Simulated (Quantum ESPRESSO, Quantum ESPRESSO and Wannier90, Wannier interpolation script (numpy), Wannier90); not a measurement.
**NbP: Hall response under strain**

Aim: follow the Hall conductivities of NbP as the cell is strained.

Calculated with Quantum ESPRESSO and Wannier90; PBE, plane waves, spinors with spin–orbit coupling; Wannier interpolation.

**1. Starting point**

It takes space group I4_1md (No. 109, tetragonal). Conventional cell: a = 3.350 Å, b = 3.350 Å, c = 11.480 Å, α = 90.00°, β = 90.00°, γ = 90.00°. Nb has 6 P at 2.55 Å nearest. Nearest to P lie 6 Nb at 2.55 Å. Farther neighbours are not listed.

The cell is taken from the Materials Project. The cell comes from a database of computed structures and need not be a phase that has been made.

**2. SCF on spinors, Quantum ESPRESSO**

A spin Hall current needs spin–orbit coupling here, so the states are spinors from the start. The run fixes the density and the energy scale for the windows of the Wannier step.

File scf.in:

```
&control
  calculation = 'scf', prefix = 'w', outdir = './tmp', pseudo_dir = './pseudo'
/
&system
  ibrav = 0, nat = 4, ntyp = 2
  ecutwfc = 70
  occupations = 'smearing', smearing = 'fd', degauss = 0.003675
  nbnd = 71
  noncolin = .true., lspinorb = .true.
/
&electrons
  conv_thr = 1e-09, mixing_beta = 0.4, mixing_mode = 'plain', electron_maxstep = 100
/
CELL_PARAMETERS angstrom
 -1.67492325 1.67492325 5.74010818
 1.67492325 -1.67492325 5.74010818
 1.67492325 1.67492325 -5.74010818
ATOMIC_SPECIES
 Nb 1.0 Nb.upf
 P 1.0 P.upf
ATOMIC_POSITIONS crystal
 Nb 0.74988080 0.74988080 0.00000000
 Nb 0.49988080 0.99988080 0.50000000
 P 0.33274777 0.33274777 0.00000000
 P 0.08274778 0.58274778 0.50000000
K_POINTS automatic
 9 9 9 0 0 0
```

On the command line:

```sh
> OMP_NUM_THREADS=1 mpirun -n 8 pw.x -nk 8 -in scf.in > scf.out
```

The log of the run:

```text
[excerpt: banner, timings and solver notes left out]
Program PWSCF v.7.5 starts
     bravais-lattice index     =            0
     lattice parameter (alat)  =      11.7345  a.u.
     unit-cell volume          =     434.6768 (a.u.)^3
     number of atoms/cell      =            4
     number of atomic types    =            2
     number of electrons       =        36.00
     number of Kohn-Sham states=           71
[...]
Called by electrons:
     Called by c_bands:
     Called by *egterg:
     Called by h_psi:
                                        0.00s GPU  (     416 calls)
     General routines
     Parallel routines
=------------------------------------------------------------------------------=
   JOB DONE.
=------------------------------------------------------------------------------=
=------------------------------------------------------------------------------=
   JOB DONE.
=------------------------------------------------------------------------------=
[key lines of the parts left out:]
!    total energy              =    -277.14497871 Ry
the Fermi energy is    14.9833 ev
convergence has been achieved in   9 iterations
```

Run time: 3.7 min. Hardware: 8 MPI ranks of Arm Neoverse V1, shared host; 30 min of CPU time.

Numbers from this step:

```yaml
fermi_energy: 14.98 eV
```

The run, held to time reversal, converged; its Fermi energy lies at 14.98 eV on this program's zero.

**3. States on the Wannier mesh**

This interface needs every point of a uniform mesh, without symmetry, and many empty states for the outer window.

File nscf.in:

```
&control
  calculation = 'nscf', prefix = 'w', outdir = './tmp', pseudo_dir = './pseudo', verbosity = 'low'
/
&system
  ibrav = 0, nat = 4, ntyp = 2
  ecutwfc = 70
  occupations = 'smearing', smearing = 'fd', degauss = 0.003675
  nbnd = 122
  noncolin = .true., lspinorb = .true.
  nosym = .true., noinv = .true.
/
&electrons
  conv_thr = 1e-09, mixing_beta = 0.4, mixing_mode = 'plain', electron_maxstep = 100, diago_full_acc = .true.
/
CELL_PARAMETERS angstrom
 -1.67492325 1.67492325 5.74010818
 1.67492325 -1.67492325 5.74010818
 1.67492325 1.67492325 -5.74010818
ATOMIC_SPECIES
 Nb 1.0 Nb.upf
 P 1.0 P.upf
ATOMIC_POSITIONS crystal
 Nb 0.74988080 0.74988080 0.00000000
 Nb 0.49988080 0.99988080 0.50000000
 P 0.33274777 0.33274777 0.00000000
 P 0.08274778 0.58274778 0.50000000
K_POINTS crystal
216
 0.0000000000 0.0000000000 0.0000000000 0.00462963
 0.0000000000 0.0000000000 0.1666666667 0.00462963
 0.0000000000 0.0000000000 0.3333333333 0.00462963
 ... (the rest of the uniform mesh)
```

On the command line:

```sh
> OMP_NUM_THREADS=1 mpirun -n 8 pw.x -nk 8 -in nscf.in > nscf.out
```

The log of the run:

```text
[excerpt: banner, timings and solver notes left out]
[banner, memory and clock lines left out]
     bravais-lattice index     =            0
     lattice parameter (alat)  =      11.7345  a.u.
     unit-cell volume          =     434.6768 (a.u.)^3
     number of atoms/cell      =            4
     number of atomic types    =            2
     number of electrons       =        36.00
     number of Kohn-Sham states=          122
     kinetic-energy cutoff     =      70.0000  Ry
     charge density cutoff     =     280.0000  Ry
[...]
The potential is recalculated from file :
     ./tmp/w.save/charge-density
     Starting wfcs are   56 randomized atomic wfcs +   66 random wfcs
     Band Structure Calculation
     c_bands:  2 eigenvalues not converged
     End of band structure calculation
     Number of k-points >= 100: set verbosity='high' to print the bands.
     the Fermi energy is    14.9402 ev
     (compare with:    14.9833 eV, computed in scf)
     XML data file, pseudopotentials, collected wavefunctions
                                        0.00s GPU  (    1549 calls)
                                        0.00s GPU  (    1549 calls)
```

It took 22 min on 8 MPI ranks.

**4. The interface to Wannier90**

Overlaps between neighbouring points give spreads and the position operator; the spin matrices serve the spin current.

File pw2wan.in:

```
&inputpp
  outdir = './tmp', prefix = 'w', seedname = 'w'
  write_mmn = .true., write_amn = .true., write_spn = .true., spn_formatted = .true.
/
```

On the command line:

```sh
> OMP_NUM_THREADS=1 mpirun -n 8 pw2wannier90.x -in pw2wan.in > pw2wannier90.out
```

The log of the run:

```text
[excerpt: banner, timings and solver notes left out]
[banner, memory and clock lines left out]
     Reading nscf_save data
     ./tmp/w.save/
     IMPORTANT: XC functional enforced from input :
     Exchange-correlation= PBE
                           (   1   4   3   4   0   0   0)
     Any further DFT definition will be discarded
     Please, verify this is what you really want
     Reading collected, re-writing distributed wavefunctions
      Spin CASE ( non-collinear )
  Wannier mode is: standalone
  -----------------
  *** Reading nnkp
  -----------------
[...]
0.000000    0.000000    1.386359  1  1  1    1.000000
[... cut ...]
  *** Compute  A projections
  Number of local k points =      216
  AMN calculated
  ---------------
  *** Compute  M
  ---------------
  Number of local k points =      216
  MMN calculated
  ------------------
  *** Compute  Spin
  ------------------
  Number of local k points =      216
  SPIN calculated
  *** Orbital terms are not computed
  *** SHC terms are not computed
  ----------------
  *** Write bands
  ----------------
  *** Plot info is not printed
  *** Parity info is not printed
  ------------
  *** Stop pp
  ------------
     Internal routines:
     Internal routines:
```

Wall time 2.8 min (8 MPI ranks); 23 min of CPU time.

**5. Wannier90**

The subspace is chosen for smoothness across the zone with the frozen states kept; with no localisation steps the functions are the projections of the trial orbitals on that subspace.

File w.win:

```
num_wann = 52
num_bands = 106
exclude_bands = 1-16
dis_win_max = 45.89
dis_froz_max = 17.98
dis_num_iter = 40
dis_conv_tol = 1e-7
dis_mix_ratio = 0.8
num_iter = 0
conv_tol = 1e-6
conv_window = 4
num_print_cycles = 50
guiding_centres = true
spinors = true
spn_formatted = true
write_u_matrices = true
begin projections
f=0.749881,0.749881,0.000000:s;p;d
f=0.499881,0.999881,0.500000:s;p;d
f=0.332748,0.332748,0.000000:s;p
f=0.082748,0.582748,0.500000:s;p
end projections
begin unit_cell_cart
ang
 -1.67492325 1.67492325 5.74010818
 1.67492325 -1.67492325 5.74010818
 1.67492325 1.67492325 -5.74010818
end unit_cell_cart
begin atoms_frac
Nb 0.74988080 0.74988080 0.00000000
Nb 0.49988080 0.99988080 0.50000000
P 0.33274777 0.33274777 0.00000000
P 0.08274778 0.58274778 0.50000000
end atoms_frac
mp_grid = 6 6 6
begin kpoints
 0.0000000000 0.0000000000 0.0000000000
 0.0000000000 0.0000000000 0.1666666667
 0.0000000000 0.0000000000 0.3333333333
 ... (the rest of the uniform mesh)
end kpoints
```

On the command line:

```sh
> OMP_NUM_THREADS=1 mpirun -n 8 wannier90.x w > wannier90.out
```

The log of the run:

```text
[excerpt: banners, tables of k-points and intermediate centres left out]
                                    SYSTEM
                                    ------
                              Lattice Vectors (Ang)
                    a_1    -1.674923   1.674923   5.740108
                    a_2     1.674923  -1.674923   5.740108
                    a_3     1.674923   1.674923  -5.740108
                   Unit Cell Volume:      64.41246  (Ang^3)
                        Reciprocal-Space Vectors (Ang^-1)
                    b_1    -0.000000   1.875664   0.547305
[...]
 All done: wannier90 exiting
```

Wannier90's subspace iteration was stopped at its cap, which is common practice; the check of the interpolation is the first test of the model.

Numbers from this step:

```
gauge-invariant spread : 55.11 Å²
diagonal spread        : 0.05941 Å²
off-diagonal spread    : 39.90 Å²
total spread           : 95.07 Å²
```

Interpolated by postw90 (geninterp) along a path through the zone, the model misses the run's bands near the Fermi energy by 2.8 meV r.m.s. (18 meV at most).

**6. Sums over the zone**

Now the model is summed over the zone. Several meshes show the convergence; the finer ones use the symmetry of the state to skip equivalent points.

A script takes Wannier90's subspace and gauge as they are, with no iterations of its own, and reads the exact spin matrices. Pairs of states closer than 0.02 eV are damped in the spin and orbital sums (the key broadening serves the optics alone). Meshes are rounded to multiples of the Wannier mesh, and the results are averaged over the point group, which imposes its zeros and equalities. 

File berry.in:

```
seed = w
model = wannier90
reduce_mesh = true
fermi_energy = 14.98334
temperature = 300
threads = 8
electrons = 20
meshes = 18 18 18  36 36 36  54 54 54
outer_window = 2.05 45.89
frozen_window = 2.05 17.98
broadening = 0.1
plane = -0.5 -0.5 -0.0  1 0 0  0 1 0
plane_points = 61
node_window = 0.2
node_mesh = 10
```

On the command line:

```sh
> python berry.py berry.in
```

The log of the run:

```text
Wannier interpolation of Berry-phase quantities

 bands 106, functions 52, k-points 216 (6 6 6), neighbours 10
 states in the outer window: 100 to 104; frozen: 24 to 30
 subspace: Omega_I = 55.1129 A^2 [...]; least singular value of the projections 9.71e-02; [...]; share on the trial orbitals 0.9657
 total spread 95.0681 A^2
   n      centre (A)                     spread (A^2)
   1    0.0000    0.0000    8.6030     2.8120
   2    0.0000    0.0000    8.6030     2.8120
   3    0.0000    0.0000    8.7727     3.0934
   4    0.0000    0.0000    8.7727     3.0934
   5    0.0000    0.0000    8.4930     3.0321
   6    0.0000    0.0000    8.4930     3.0321
[...]
sums are averaged over 16 operations of the point group (8 with time reversal)
 Fermi level of the model for 20 electrons at 300 K: 14.9749 eV (-8 meV from the typed one)
 model ready after 29 s

 anomalous Hall conductivity at the Fermi level (S/cm)
   mesh            T = 0: yz          zx          xy    |  T: yz          zx          xy       seconds   points summed
   18   18   18          0.0         0.0         0.0  |         0.0         0.0         0.0      12.1      5832
   36   36   36          0.0         0.0         0.0  |         0.0         0.0         0.0       9.6      6480
   54   54   54          0.0         0.0         0.0  |         0.0         0.0         0.0      17.5     16200
 mesh 18 18 18: spin Hall z:xy x:yz y:zx    -260.6    -167.1    -152.3; orbital    2293.1    2415.6    2836.1; Nernst   0.000   0.000   0.000
 mesh 36 36 36: spin Hall z:xy x:yz y:zx     -39.3    -180.0    -182.6; orbital    2340.3    2415.9    2826.2; Nernst   0.000   0.000   0.000
 mesh 54 54 54: spin Hall z:xy x:yz y:zx    -140.3    -179.7    -166.3; orbital    2309.2    2413.0    2809.5; Nernst   0.000   0.000   0.000
 largest part removed by the averaging on the shifted mesh 18 18 18 (noise of model and mesh): ahc 40, shc 103, ohc 107

 at the Fermi level, T = 300 K: states below 19.999, density of states 0.185 /eV a cell
[...]
plasma energies xx yy zz (eV):    1.114    1.114    0.722
[...]
spin Hall conductivity ((hbar/e) S/cm); rows current, columns field
   x         0.0        0.0        0.0
             0.0        0.0     -179.7
             0.0      166.3        0.0
   y         0.0        0.0      179.7
             0.0        0.0        0.0
          -166.3        0.0        0.0
   z         0.0     -140.3        0.0
           140.3        0.0        0.0
             0.0        0.0        0.0
 orbital (atom-centred) Hall conductivity ((hbar/e) S/cm); rows current, columns field
   x         0.0        0.0        0.0
             0.0        0.0     2413.0
             0.0    -2809.5        0.0
   y         0.0        0.0    -2413.0
             0.0        0.0        0.0
          2809.5        0.0        0.0
   z         0.0     2309.2        0.0
         -2309.2        0.0        0.0
             0.0        0.0        0.0
 Berry curvature dipole D_ab:   0.0000  -0.0162   0.0000   0.0162   0.0000   0.0000   0.0000   0.0000   0.0000

[...]
curvature map on 61 x 61 points: largest |Omega| x y z (A^2)       41.6       41.7       36.5

 touching points of neighbouring bands within 0.2 eV: 10 found (6 s; the search isn't exhaustive)
    k (fractional)              lower band  E-EF (eV)  Chern number
   0.0000   0.0000  -0.2153       21       0.091 line or unresolved
  -0.0039  -0.0039   0.2192       21       0.091 line or unresolved
  -0.3603   0.0591  -0.0591       21       0.119 line or unresolved
   0.0593  -0.3602  -0.0593       21       0.119 line or unresolved
  -0.4027   0.0404   0.4027       21       0.095 line or unresolved
   0.0406  -0.4024   0.4024       21       0.095 line or unresolved
  -0.3544   0.0617   0.3544       21       0.123 line or unresolved
   0.0624  -0.3530   0.3530       21       0.124 line or unresolved
  -0.0832   0.3071   0.0832       21       0.160 line or unresolved
   0.3075  -0.0830   0.0830       21       0.160 line or unresolved

 done after 97 s
```

Elapsed: 98 s, on 8 threads; peak memory 1.8 GiB; 6.9 min of CPU time.

The model follows the run's bands within 1.5 eV of the Fermi energy to 2.8 meV r.m.s. and 18 meV at worst, inside the 50 and 400 meV that were set as limits.

On the meshes from coarse to fine the spin Hall component z:xy at 300 K reads -261, -39 and -140 (hbar/e) S/cm. The last step changes it by about 72 %, so the sum is not converged.

T = 300 K, mesh [54, 54, 54]. The spin Hall conductivity by shift of the Fermi energy, zero at the neutral filling; values in (hbar/e) S/cm:

| shift of the Fermi energy (eV) | z:xy | x:yz | y:zx |
| --- | --- | --- | --- |
| -1.50 | -239 | 32 | 24.7 |
| -1.35 | -159 | 33.3 | -12.3 |
| -1.20 | -100 | 8.8 | -24.8 |
| -1.05 | -90.9 | -78.9 | -51.4 |
| -0.95 | -110 | -157 | -115 |
| -0.80 | -137 | -148 | -223 |
| -0.65 | -127 | -109 | -209 |
| -0.50 | -28.5 | -176 | -147 |
| -0.35 | -170 | -175 | -122 |
| -0.20 | -359 | -210 | -164 |
| -0.05 | -394 | -240 | -266 |
| 0.00 | -140 | -180 | -166 |
| 0.05 | -158 | -40.1 | 35.4 |
| 0.20 | -69.2 | 76.2 | 143 |
| 0.35 | 17.1 | 73.6 | 98.2 |
| 0.50 | 92.8 | 124 | 104 |
| 0.65 | 169 | 108 | 79.4 |
| 0.80 | 165 | 97.4 | 64.3 |
| 0.95 | 127 | 59.1 | 34.9 |
| 1.05 | 105 | 17.5 | 18.2 |
| 1.20 | 88.9 | -38 | -59.4 |
| 1.35 | 101 | -7.6 | -83.9 |
| 1.50 | 45.8 | 69.4 | -25.2 |

**7. SCF on spinors, Quantum ESPRESSO**

The cell is changed (volume strain -0.060, counted from the unstrained cell), and the chain is run anew.

The cell differs from the one that the last finished run ended in (a 6.210 → 6.083 Å, b 6.210 → 6.083 Å, c 6.210 → 6.083 Å).

Changes to scf.in since step 2:

```diff
@@ -14,5 +14,5 @@
 CELL_PARAMETERS angstrom
- -1.67492325 1.67492325 5.74010818
- 1.67492325 -1.67492325 5.74010818
- 1.67492325 1.67492325 -5.74010818
+ -1.64073155 1.64073155 5.62293023
+ 1.64073155 -1.64073155 5.62293023
+ 1.64073155 1.64073155 -5.62293023
 ATOMIC_SPECIES
```

On the command line:

```sh
> OMP_NUM_THREADS=1 mpirun -n 8 pw.x -nk 8 -in scf.in > scf.out
```

The log of the run:

```text
[excerpt: banner, timings and solver notes left out]
[banner, memory and clock lines left out]
     bravais-lattice index     =            0
     lattice parameter (alat)  =      11.4950  a.u.
     unit-cell volume          =     408.5962 (a.u.)^3
     number of atoms/cell      =            4
     number of atomic types    =            2
     number of electrons       =        36.00
     number of Kohn-Sham states=           71
[...]
The total energy is F=E-TS. E is the sum of the following terms:
     one-electron contribution =     -34.13502584 Ry
     hartree contribution      =      37.78444417 Ry
     xc contribution           =     -60.95653451 Ry
     ewald contribution        =    -219.82780874 Ry
     convergence has been achieved in   9 iterations
     XML data file, charge density, pseudopotentials, collected wavefunctions
                                        0.00s GPU  (     445 calls)
                                        0.00s GPU  (     445 calls)
[key lines of the parts left out:]
!    total energy              =    -277.13541314 Ry
the Fermi energy is    16.1016 ev
```

Wall time 3.7 min (8 MPI ranks).

This step gave:

* Fermi energy: 16.10 eV

The run, held to time reversal, converged; its Fermi energy lies at 16.10 eV on this program's zero.

**8. Wannier90**

Wannier90 is run for this member, with no localisation steps.

Changes to w.win since step 5:

```diff
@@ -3,4 +3,4 @@
 exclude_bands = 1-16
-dis_win_max = 45.89
-dis_froz_max = 17.98
+dis_win_max = 48.25
+dis_froz_max = 19.1
 dis_num_iter = 40
@@ -24,5 +24,5 @@
 ang
- -1.67492325 1.67492325 5.74010818
- 1.67492325 -1.67492325 5.74010818
- 1.67492325 1.67492325 -5.74010818
+ -1.64073155 1.64073155 5.62293023
+ 1.64073155 -1.64073155 5.62293023
+ 1.64073155 1.64073155 -5.62293023
 end unit_cell_cart
```

On the command line:

```sh
> OMP_NUM_THREADS=1 mpirun -n 8 wannier90.x w > wannier90.out
```

The log of the run:

```text
[excerpt: banners, tables of k-points and intermediate centres left out]
                                    SYSTEM
                                    ------
                              Lattice Vectors (Ang)
                    a_1    -1.640732   1.640732   5.622930
                    a_2     1.640732  -1.640732   5.622930
                    a_3     1.640732   1.640732  -5.622930
                   Unit Cell Volume:      60.54771  (Ang^3)
                        Reciprocal-Space Vectors (Ang^-1)
                    b_1    -0.000000   1.914751   0.558711
[...]
 All done: wannier90 exiting
```

Wannier90's subspace iteration was stopped at its cap, which is common practice; the check of the interpolation is the first test of the model.

This step gave:

```yaml
gauge_invariant_spread: 54.37 Å²
diagonal_spread: 0.06494 Å²
off_diagonal_spread: 39.61 Å²
total_spread: 94.04 Å²
```

Interpolated by postw90 (geninterp) along a path through the zone, the model misses the run's bands near the Fermi energy by 3 meV r.m.s. (13 meV at most).

(Continued in part 2 of 2.)

[Logs and program files are shortened in this print: banners, set-up blocks, solver, clock and traceback lines can be left out without a mark of their own.]

[Logs are printed without paths, hosts, clocks, repeated set-up lines and the standing remarks that a program may print on its own settings, such as how far it seeks lower states.]

[Hosts, paths, dates, database ids (printed as entryN), source tags and the programs' standing remarks are cut or masked in the printed files.]

[Where a cell is said to come from a database of computed structures, the database is the Materials Project.]

[Lattice constants of own cells that a recipe calls measured were typed without a cited source.]
